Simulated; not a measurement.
## ZrO2 (P4_2/nmc): zone-centre modes under pressure

Aim: how do the optical modes of ZrO2 (P4_2/nmc) move with volume?

Program: an electronic-structure code. Level of theory: DFT LDA, scalar-relativistic, plane waves, PAW; PAW set soft_1. Results are calculated unless marked as measured.

## 1. Set-up

The structure is tetragonal, space group P4_2/nmc (No. 137). Conventional cell: a = 3.596 Å, b = 3.596 Å, c = 5.177 Å, α = 90.00°, β = 90.00°, γ = 90.00°. Nearest to O lie 4 Zr at 2.08 to 2.37 Å. Nearest to Zr lie 8 O at 2.08 to 2.37 Å. Farther neighbours and most contacts between anions are not listed.

## 2. Bringing the structure to rest

Harmonic phonons are second derivatives at a point where the forces vanish, and they are wanted at zero stress, so atoms and cell are relaxed first.

Input file input.yaml:

```yaml
crystal:
  lattice:
    - [3.5961, 0.0, 0.0]
    - [0.0, 3.5961, 0.0]
    - [0.0, 0.0, 5.177]
  atoms:
    - { symbol: O, position: [0.0, 0.5, 0.203] }
    - { symbol: O, position: [0.0, 0.5, 0.703] }
    - { symbol: O, position: [0.5, 0.0, 0.297] }
    - { symbol: O, position: [0.5, 0.0, 0.797] }
    - { symbol: Zr, position: [0.0, 0.0, 0.0] }
    - { symbol: Zr, position: [0.5, 0.5, 0.5] }
kpoints:
  mp_grid: { grid: [6, 6, 6] }
hamiltonian:
  xc: lda
  pseudopotentials: { kind: paw, paw: { folder: soft_1 }, xc_functional: pbe }
scf:
  occupations: { method: gaussian, width: 0.02 }
output:
  forces: true
  stress: true
  eigenvalues: true
relax:
  adjacent_minimum: "off"
  f_tol: 0.005
  max_steps: 80
  cell: { stress_tol: 0.05 }
```

On the command line:

```bash
$ dft run input.yaml --threads 8 --pin off --max-ram 16384MiB --backend cpu --events-out ev --progress --plain --runs-dir out
```

Numbers of over 12 decimals in the logs are rounded to 6 here.

The log of the run:

```text
Engine: dft, aarch64-unknown-linux-gnu
Pseudopotentials: kind: paw
Pseudopotential: O, paw, valence charge 6, recommended cutoff 420 eV (normal), soft_1/O.paw
Pseudopotential: Zr, paw, valence charge 12, recommended cutoff 420 eV (normal), soft_1/Zr.paw
Functional definition: SPW92
  exchange = slater_x
  correlation = pw_c
Crystal: 6 atoms, lattice volume = 66.949 Å³
Basis set: ecut = 420 eV, 1297 PW (Γ)
Bands: 30, of which v1, the nominal top of the filled ones, is band 24 counted from 1 (23 counted from 0)
Symmetry: 16 space group operations
Space group: P42/nmc (ITA 137), of the structure as read, at distance tolerance 4.1e-5 Å
k-points: 40 of 216
Non-local potential: O, projectors of the file, l = 0: 2, l = 1: 2, l = 2: 1
Non-local potential: Zr, projectors of the file, l = 0: 3, l = 1: 2, l = 2: 2, l = 3: 1
PAW form: soft (Blöchl's): semilocal exchange-correlation on the pseudo side does not see the compensation charge
PAW frozen core: O, regenerated for the run's functional, and the local potential with it (the file was generated under x = pbe(κ = 0.804, μ = 0.219515), c = pbe(β = 0.066725))
PAW frozen core: Zr, regenerated for the run's functional, and the local potential with it (the file was generated under x = pbe(κ = 0.804, μ = 0.219515), c = pbe(β = 0.066725))
PAW one-centre angular grid: O, 110 points (default); XC on 64 Gauss nodes
PAW one-centre angular grid: Zr, 590 points (default); XC on 64 Gauss nodes
Initial density: superposition of atomic densities (chi_scale 0.1, normalization cell, long waves kept (reshape's long-wave potential 0.00 eV rms))
Initial wavefunctions: pseudopotential atomic-orbital guess
Functional: x = slater, c = lda
SCF iter   1: F=—  HF=-10387.499497 eV  |F-HF|=—  |Δ(HF+E_count)|=         —  Δρ=5.36e-2  dr2=1.62e0  ethr=3.10e-3  ⟨swp⟩=6.0  Hψ=4938  notcnv=0
preconditioner: auto → Resta (q_TF=auto, 2.581 Å⁻¹)  ε∞=4.2  [insulator: Δε(μ)=4.023 eV  Ē_g=16.778 eV  σ=0.020 eV  W_gap=1.00  n_scr=20 (ndim 8)  ℏωp=30.1 eV  f_vac=0.000  D(μ)=0.00/eV (n_scr^D=0)  ε∞_Penn≈4.2]
SCF iter   2: F=—  HF=-10387.304828 eV  |F-HF|=—  |Δ(HF+E_count)|=   1.95e-1  Δρ=3.12e-2  dr2=4.77e-1  ethr=3.10e-3  ⟨swp⟩=2.0  Hψ=1680  notcnv=0  defer=69
SCF iter   3: F=—  HF=-10387.234797 eV  |F-HF|=—  |Δ(HF+E_count)|=   7.00e-2  Δρ=1.49e-2  dr2=1.57e-1  ethr=9.94e-4  ⟨swp⟩=2.0  Hψ=1760  notcnv=0  defer=80
SCF iter   4: F=—  HF=-10387.199553 eV  |F-HF|=—  |Δ(HF+E_count)|=   3.52e-2  Δρ=2.98e-3  dr2=5.43e-3  ethr=3.27e-4  ⟨swp⟩=2.0  Hψ=1914  notcnv=0  defer=80
SCF iter   5: F=—  HF=-10387.200232 eV  |F-HF|=—  |Δ(HF+E_count)|=   6.79e-4  Δρ=5.35e-4  dr2=1.74e-4  ethr=1.13e-5  ⟨swp⟩=1.0  Hψ=1130  notcnv=0  defer=80
SCF iter   6: F=—  HF=-10387.200281 eV  |F-HF|=—  |Δ(HF+E_count)|=   4.98e-5  Δρ=1.13e-4  dr2=6.27e-6  ethr=3.62e-7  ⟨swp⟩=2.0  Hψ=1679  notcnv=0  defer=80
SCF iter   7: F=—  HF=-10387.200284 eV  |F-HF|=—  |Δ(HF+E_count)|=   2.24e-6  Δρ=1.16e-5  dr2=5.46e-8  ethr=2.08e-10  ⟨swp⟩=8.9  Hψ=6186  notcnv=0
SCF iter   8: F=-10387.200284 eV  HF=-10387.200284 eV  |F-HF|=1.42e-10  |Δ(HF+E_count)|=   2.44e-8  Δρ=1.42e-6  dr2=8.00e-10  ethr=1.14e-10  ⟨swp⟩=2.0  Hψ=4023  notcnv=0
SCF 1 converged in 8 iterations: F = -10387.200284 eV  dr2 = 8.00e-10
  greatest PAW one-centre occupation: 0.994 electrons in one spin orbital (limit 2), on the Zr atom at site 5 (counted from 0), in its partial waves of l = 0
relax step   1: F+E_penalty+E_count = -10387.20028375 eV  Δ(F+E_penalty+E_count) = +0.000e0 eV  max|allowed force component| = 8.564e-2 eV/Å  Δτ_max = 0.0000 Å  P = -7.537 GPa  Ω = 66.949 Å³  (8 SCF iters, dr2 threshold 1.00e-7 eV, accepted)
Crystal: 6 atoms, lattice volume = 64.401 Å³
Basis set: ecut = 420 eV, 1253 PW (Γ)
Initial density: handed on by an earlier stage of this run
Initial wavefunctions: those handed on with the density
iter 1 solved again at ethr=4.94e-5 eV; its pass at ethr=3.10e-3 eV (dr2=2.37e-2 eV) is discarded
SCF iter   1: F=—  HF=-10387.263430 eV  |F-HF|=—  |Δ(HF+E_count)|=         —  Δρ=7.09e-3  dr2=2.48e-2  ethr=4.94e-5  ⟨swp⟩=1.4  Hψ=6402  notcnv=0
preconditioner: auto → Resta (q_TF=auto, 2.598 Å⁻¹)  ε∞=4.3  [insulator: Δε(μ)=4.102 eV  Ē_g=16.884 eV  σ=0.020 eV  W_gap=1.00  n_scr=20 (ndim 8)  ℏωp=30.7 eV  f_vac=0.009  D(μ)=0.00/eV (n_scr^D=0)  ε∞_Penn≈4.3]
SCF iter   2: F=—  HF=-10387.257143 eV  |F-HF|=—  |Δ(HF+E_count)|=   6.29e-3  Δρ=2.06e-3  dr2=3.11e-3  ethr=4.94e-5  ⟨swp⟩=2.0  Hψ=2050  notcnv=0
SCF iter   3: F=—  HF=-10387.256403 eV  |F-HF|=—  |Δ(HF+E_count)|=   7.40e-4  Δρ=1.08e-3  dr2=9.81e-4  ethr=6.47e-6  ⟨swp⟩=2.0  Hψ=1713  notcnv=0
SCF iter   4: F=—  HF=-10387.256103 eV  |F-HF|=—  |Δ(HF+E_count)|=   3.00e-4  Δρ=2.13e-4  dr2=3.26e-5  ethr=2.04e-6  ⟨swp⟩=2.9  Hψ=2412  notcnv=0
SCF iter   5: F=—  HF=-10387.256103 eV  |F-HF|=—  |Δ(HF+E_count)|=   3.36e-7  Δρ=3.55e-5  dr2=6.09e-7  ethr=6.80e-8  ⟨swp⟩=1.4  Hψ=1542  notcnv=0
SCF iter   6: F=-10387.256104 eV  HF=-10387.256104 eV  |F-HF|=1.63e-9  |Δ(HF+E_count)|=   3.32e-7  Δρ=5.61e-6  dr2=1.52e-8  ethr=1.25e-9  ⟨swp⟩=5.1  Hψ=4627  notcnv=0
SCF 2 converged in 6 iterations: F = -10387.256104 eV  dr2 = 1.52e-8
relax step   2: F+E_penalty+E_count = -10387.25610351 eV  Δ(F+E_penalty+E_count) = -5.582e-2 eV  max|allowed force component| = 5.522e-2 eV/Å  Δτ_max = 0.0093 Å  P = +1.988 GPa  Ω = 64.401 Å³  energy of the carried Pulay correction = +9.827e-3 eV  (6 SCF iters, dr2 threshold 6.00e-7 eV, accepted)
Crystal: 6 atoms, lattice volume = 64.866 Å³
iter 1 solved again at ethr=2.39e-6 eV; its pass at ethr=3.10e-3 eV (dr2=1.15e-3 eV) is discarded
SCF iter   1: F=—  HF=-10387.257526 eV  |F-HF|=—  |Δ(HF+E_count)|=         —  Δρ=1.39e-3  dr2=9.22e-4  ethr=2.39e-6  ⟨swp⟩=2.0  Hψ=6303  notcnv=0
preconditioner: auto → Resta (q_TF=auto, 2.595 Å⁻¹)  ε∞=4.3  [insulator: Δε(μ)=3.988 eV  Ē_g=16.804 eV  σ=0.020 eV  W_gap=1.00  n_scr=20 (ndim 8)  ℏωp=30.6 eV  f_vac=0.015  D(μ)=0.00/eV (n_scr^D=0)  ε∞_Penn≈4.3]
SCF iter   2: F=—  HF=-10387.257284 eV  |F-HF|=—  |Δ(HF+E_count)|=   2.42e-4  Δρ=4.13e-4  dr2=1.23e-4  ethr=1.92e-6  ⟨swp⟩=2.0  Hψ=1824  notcnv=0
SCF iter   3: F=—  HF=-10387.257250 eV  |F-HF|=—  |Δ(HF+E_count)|=   3.45e-5  Δρ=2.15e-4  dr2=3.55e-5  ethr=2.56e-7  ⟨swp⟩=2.6  Hψ=1971  notcnv=0
SCF iter   4: F=—  HF=-10387.257239 eV  |F-HF|=—  |Δ(HF+E_count)|=   1.13e-5  Δρ=4.41e-5  dr2=1.38e-6  ethr=7.39e-8  ⟨swp⟩=2.9  Hψ=2441  notcnv=0
SCF iter   5: F=-10387.257239 eV  HF=-10387.257239 eV  |F-HF|=1.27e-8  |Δ(HF+E_count)|=   3.42e-8  Δρ=7.23e-6  dr2=2.71e-8  ethr=1.25e-9  ⟨swp⟩=5.1  Hψ=4635  notcnv=0
SCF 3 converged in 5 iterations: F = -10387.257239 eV  dr2 = 2.71e-8
relax step   3: F+E_penalty+E_count = -10387.25723857 eV  Δ(F+E_penalty+E_count) = -1.135e-3 eV  max|allowed force component| = 3.172e-2 eV/Å  Δτ_max = 0.0005 Å  P = +0.004 GPa  Ω = 64.866 Å³  energy of the carried Pulay correction = +8.006e-3 eV  (5 SCF iters, dr2 threshold 6.00e-7 eV, accepted)
[...]
relax step   4: F+E_penalty+E_count = -10387.24127023 eV  Δ(F+E_penalty+E_count) = +1.597e-2 eV  max|allowed force component| = 1.559e-1 eV/Å  Δτ_max = 0.0647 Å  P = -1.245 GPa  Ω = 64.533 Å³  energy of the carried Pulay correction = +9.306e-3 eV  (6 SCF iters, dr2 threshold 2.96e-7 eV, rejected (line search))
[...]
relax step   5: F+E_penalty+E_count = -10387.25818030 eV  Δ(F+E_penalty+E_count) = -9.417e-4 eV  max|allowed force component| = 1.067e-2 eV/Å  Δτ_max = 0.0119 Å  P = -0.067 GPa  Ω = 64.751 Å³  energy of the carried Pulay correction = +8.453e-3 eV  (8 SCF iters, accepted)
[...]
relax step   6: F+E_penalty+E_count = -10387.25817269 eV  Δ(F+E_penalty+E_count) = +7.603e-6 eV  max|allowed force component| = 3.915e-4 eV/Å  Δτ_max = 0.0031 Å  P = -0.000 GPa  Ω = 64.770 Å³  energy of the carried Pulay correction = +8.381e-3 eV  (5 SCF iters, dr2 threshold 1.39e-8 eV, accepted)
[...]
relax step   7: F+E_penalty+E_count = -10387.25128812 eV  Δ(F+E_penalty+E_count) = +6.885e-3 eV  max|allowed force component| = 7.268e-4 eV/Å  Δτ_max = 0.0000 Å  P = -0.193 GPa  Ω = 64.770 Å³  stress off target by 1.97e-1 GPa  SCF on the basis re-selected at this cell (its energy is not comparable with the rows above)  (5 SCF iters)
[...]
relax step   8: F+E_penalty+E_count = -10387.25154089 eV  Δ(F+E_penalty+E_count) = -2.528e-4 eV  max|allowed force component| = 8.346e-5 eV/Å  Δτ_max = 0.0009 Å  P = -0.003 GPa  Ω = 64.713 Å³  energy of the carried Pulay correction = +2.192e-4 eV  (4 SCF iters, dr2 threshold 9.73e-8 eV, accepted)
iter 1 solved again at ethr=1.79e-8 eV; its pass at ethr=3.10e-3 eV (dr2=8.58e-6 eV) is discarded
SCF iter   1: F=—  HF=-10387.251355 eV  |F-HF|=—  |Δ(HF+E_count)|=         —  Δρ=8.46e-6  dr2=1.87e-8  ethr=1.79e-8  ⟨swp⟩=3.1  Hψ=8665  notcnv=0
preconditioner: auto → Resta (q_TF=auto, 2.596 Å⁻¹)  ε∞=4.3  [insulator: Δε(μ)=3.991 eV  Ē_g=16.808 eV  σ=0.020 eV  W_gap=1.00  n_scr=20 (ndim 8)  ℏωp=30.6 eV  f_vac=0.014  D(μ)=0.00/eV (n_scr^D=0)  ε∞_Penn≈4.3]
SCF iter   2: F=—  HF=-10387.251357 eV  |F-HF|=—  |Δ(HF+E_count)|=   1.39e-6  Δρ=4.38e-6  dr2=7.90e-9  ethr=3.90e-11  ⟨swp⟩=2.0  Hψ=2157  notcnv=0
SCF iter   3: F=—  HF=-10387.251357 eV  |F-HF|=—  |Δ(HF+E_count)|=   1.52e-9  Δρ=1.88e-6  dr2=1.83e-9  ethr=1.64e-11  ⟨swp⟩=2.2  Hψ=1606  notcnv=0
SCF iter   4: F=—  HF=-10387.251357 eV  |F-HF|=—  |Δ(HF+E_count)|=  1.71e-10  Δρ=5.38e-7  dr2=1.16e-10  ethr=3.82e-12  ⟨swp⟩=2.0  Hψ=1774  notcnv=0
SCF iter   5: F=-10387.251357 eV  HF=-10387.251357 eV  |F-HF|=1.82e-12  |Δ(HF+E_count)|=  9.09e-12  Δρ=1.15e-7  dr2=6.44e-12  ethr=1.00e-12  ⟨swp⟩=4.0  Hψ=3852  notcnv=0
SCF 9 converged in 5 iterations: F = -10387.251357 eV  dr2 = 6.44e-12
relax step   9: F+E_penalty+E_count = -10387.25135661 eV  Δ(F+E_penalty+E_count) = +1.843e-4 eV  max|allowed force component| = 6.673e-5 eV/Å  Δτ_max = 0.0000 Å  P = -0.006 GPa  Ω = 64.713 Å³  stress off target by 7.43e-3 GPa  SCF on the basis re-selected at this cell (its energy is not comparable with the rows above)  (5 SCF iters)
basis re-selected at this cell: Δ(F+E_penalty+E_count) = +1.843e-4 eV, ΔP = -0.003 GPa vs the last step (what re-selecting the basis moved, of the pressure what is left beyond the Pulay correction that the steps carried, after the strain that the cell walked since its last selection, with what the two solves' SCF thresholds leave and, on support functions, any second-order correction that the steps lacked; it is no m [...]
SCF converged after 5 iterations
Free energy (F): -10387.251357 eV
Harris-Foulkes:  -10387.251357 eV  (|F-HF|=1.82e-12)
Internal energy: -10387.251357 eV  (E = F + TS)
E sigma→0 (E₀):  -10387.251357 eV
Fermi energy:    13.455870 eV
--- Per-component energies (eV) ---
  E_band       = -125.411834
  E_kinetic    = 1312.015909
  E_local      = -2222.184194  (includes V_loc(G=0)·N_el)
  E_nonlocal   = 369.685372
  E_hartree    = 760.098198
  E_xc         = -593.882176
  E_vxc        = -733.721079  (∫ρ·V_xc dr)
  E_paw        = -6323.970697  (= ΣΔE_a)
  E_vpaw       = -371.407369  (= ΣTr[D̂ρ^β])
  E_aug_tail   = 0.003152  (compensation charges beyond the density's cutoff)
  E_ewald      = -3690.145406
  E_core_change = 1.128486  (= ΣΔE_core)
  E_smearing   = -0.000000  (= −TS)
  E_closure    = 0.000000  (closes the sum)
  Σ components = -10387.251357   (vs F -10387.251357, Δ=0.00e0)
--- Forces (eV/Å), atoms counted from 1 ---
  atom   1  O      0.00000000     0.00000000     0.00006673
  atom   2  O     -0.00000000     0.00000000     0.00006673
  atom   3  O     -0.00000000     0.00000000    -0.00006673
  atom   4  O      0.00000000     0.00000000    -0.00006673
  atom   5  Zr     0.00000000     0.00000000     0.00000000
  atom   6  Zr     0.00000000     0.00000000    -0.00000000
  max |Σ_I F_I| component: 2.17e-19 eV/Å
--- Stress (GPa, compression-positive) ---
       -0.005226       0.000000      -0.000000
        0.000000      -0.005226       0.000000
       -0.000000       0.000000      -0.007431
  P = ⅓ Tr σ = -0.0060 GPa (-0.060 kbar)
--- Band table (eV; the first three rows and the last of 40) ---
  k-point 0: bands = [... 20 lower, 10.9732, 11.3261, 11.3261, 11.3438, 15.4513, 15.9489, 16.4972, 16.8268, ... 2 higher]
  k-point 1: bands = [... 20 lower, 10.4715, 10.9332, 11.3507, 11.3507, 15.5282, 16.0683, 16.5641, 16.7144, ... 2 higher]
  k-point 2: bands = [... 20 lower, 10.8673, 10.8673, 11.3988, 11.3988, 15.7471, 16.3585, 16.4263, 16.6772, ... 2 higher]
  k-point 39: bands = [... 20 lower, 10.0967, 10.0967, 11.4604, 11.4604, 16.7187, 16.7187, 17.0262, 17.0262, ... 2 higher]
--- Relaxed structure (7 steps of the walk, 6 accepted, 2 SCFs on fresh bases) ---
  F+E_penalty+E_count = -10387.25135661 eV   max|allowed force component| = 6.673e-5 eV/Å   (the final SCF, on the basis selected at the relaxed cell)
  cell:  # Å, volume = 64.7132 Å³
    - [3.557527, 0, 0.0]
    - [0, 3.557527, 0.0]
    - [0.0, 0.0, 5.113241]
  atoms:
    - { symbol: O, position: [0, 0.500000, 0.206560] }
    - { symbol: O, position: [0, 0.500000, 0.706560] }
    - { symbol: O, position: [0.500000, 0, 0.293440] }
    - { symbol: O, position: [0.500000, 0, 0.793440] }
    - { symbol: Zr, position: [0, 0, 1.0820380962929185e-19] }
    - { symbol: Zr, position: [0.500000, 0.500000, 0.5] }
```

Run time: 6.9 s. Hardware: 8 threads of Arm Neoverse V1, shared host; peak memory 0.46 GiB.

The steps of the relaxation:

```csv
step,energy less that of the first step (eV),largest force component (eV/Å),pressure (GPa),volume (Å³)
1,0.0000,0.0856,-7.54,66.95
2,-0.0558,0.0552,1.99,64.40
3,-0.0570,0.0317,0.00,64.87
4,-0.0410,0.1559,-1.25,64.53
5,-0.0579,0.0107,-0.07,64.75
6,-0.0579,0.0004,0.00,64.77
7*,-0.0510,0.0007,-0.19,64.77
8,-0.0513,0.0001,0.00,64.71
9*,-0.0511,0.0001,-0.01,64.71
```

Relaxation steps marked * repeat the geometry before them on a plane-wave basis chosen anew for their cell, so energy and pressure can jump there. Relaxation step 4 was tried and not accepted.

Forces are held to the 16 operations that the run works with; a distortion that breaks them can't arise in this run.

```csv
"conventional cell, symmetrised",before,after,change
a (Å),3.596,3.558,-1.1 %
b (Å),3.596,3.558,-1.1 %
c (Å),5.177,5.113,-1.2 %
volume (Å³/atom),11.16,10.79,-3.3 %
```

The atoms that moved most (Å, as changes of fractional coordinates times the final cell):

```csv
atom,dx,dy,dz,length
O1,0.000,0.000,0.018,0.018
O2,0.000,0.000,0.018,0.018
O3,0.000,0.000,-0.018,0.018
O4,0.000,0.000,-0.018,0.018
```

Final coordinates:

```xyz
6
Lattice="3.5575 0.0000 0.0000 0.0000 3.5575 0.0000 0.0000 0.0000 5.1132" Properties=species:S:1:pos:R:3 pbc="T T T"
O     0.0000    1.7788    1.0562
O     0.0000    1.7788    3.6128
O     1.7788    0.0000    1.5004
O     1.7788    0.0000    4.0571
Zr    0.0000    0.0000    0.0000
Zr    1.7788    1.7788    2.5566
```

A gap read on the k-mesh alone can miss the band edges.

Numbers from this step:

```yaml
pressure: -0.005961 GPa
gap_on_the_k_mesh: 3.991 eV
volume_per_atom: 10.79 Å³
```

In this step the volume went from 11.16 to 10.79 Å³/atom.

## 3. Tight relaxation

Phonons need small forces and stress, so the relaxation is finished with tight tolerances on 8×8×6 k points.

input.yaml, the sections that differ from step 2:

```yaml
crystal:
  lattice:
    - [3.5575268657, 0.0, 0.0]
    - [0.0, 3.5575268657, 0.0]
    - [0.0, 0.0, 5.1132410388]
  atoms:
    - { symbol: O, position: [0.0, 0.5, 0.206559696] }
    - { symbol: O, position: [0.0, 0.5, 0.706559696] }
    - { symbol: O, position: [0.5, 0.0, 0.293440304] }
    - { symbol: O, position: [0.5, 0.0, 0.793440304] }
    - { symbol: Zr, position: [0.0, 0.0, 0.0] }
    - { symbol: Zr, position: [0.5, 0.5, 0.5] }
kpoints:
  mp_grid: { grid: [8, 8, 6] }
scf:
  occupations: { method: fixed }
relax:
  adjacent_minimum: "off"
  f_tol: 0.001
  max_steps: 60
  cell: { stress_tol: 0.01 }
# hamiltonian, output: as in step 2
```

The log of the run:

```text
[...]
Crystal: 6 atoms, lattice volume = 64.713 Å³
Basis set: ecut = 420 eV, 1253 PW (Γ)
Bands: 30, of which v1, the nominal top of the filled ones, is band 24 counted from 1 (23 counted from 0)
Symmetry: 16 space group operations
[...]
k-points: 60 of 384
[...]
cell:  # Å, volume = 64.7132 Å³
    - [3.5575268657, 0.0, 0.0]
    - [0.0, 3.5575268657, 0.0]
    - [0.0, 0.0, 5.1132410388]
  atoms:
    - { symbol: O, position: [0.0, 0.5, 0.206559696] }
    - { symbol: O, position: [0.0, 0.5, 0.706559696] }
    - { symbol: O, position: [0.5, 0.0, 0.293440304] }
    - { symbol: O, position: [0.5, 0.0, 0.793440304] }
    - { symbol: Zr, position: [0.0, 0.0, 0.0] }
    - { symbol: Zr, position: [0.5, 0.5, 0.5] }
[key lines of the parts left out:]
SCF converged after 4 iterations
Free energy (F): -10387.251241 eV
Fermi energy:    11.460346 eV
P = ⅓ Tr σ = -0.0070 GPa (-0.070 kbar)
```

The job ended after 2.3 s (8 threads; peak memory 0.46 GiB; 16 s of CPU time).

Little changed from the start: no atom moved by 0.005 Å and no cell edge by 0.1 %.

Numbers from this step:

| Item | Value |
| --- | --- |
| pressure | -0.006954 GPa |

The largest force component left is 8.9e-4 meV/Å and the pressure is -0.007 GPa, within the tolerances set. The cell now holds 10.79 Å³/atom.

(Continued in part 2 of 3.)

[Logs are printed without paths, hosts, clocks, repeated set-up lines and the standing remarks that a program may print on its own settings, such as how far it seeks lower states.]

[Hosts, paths, dates, database ids (printed as entryN), source tags and the programs' standing remarks are cut or masked in the printed files.]
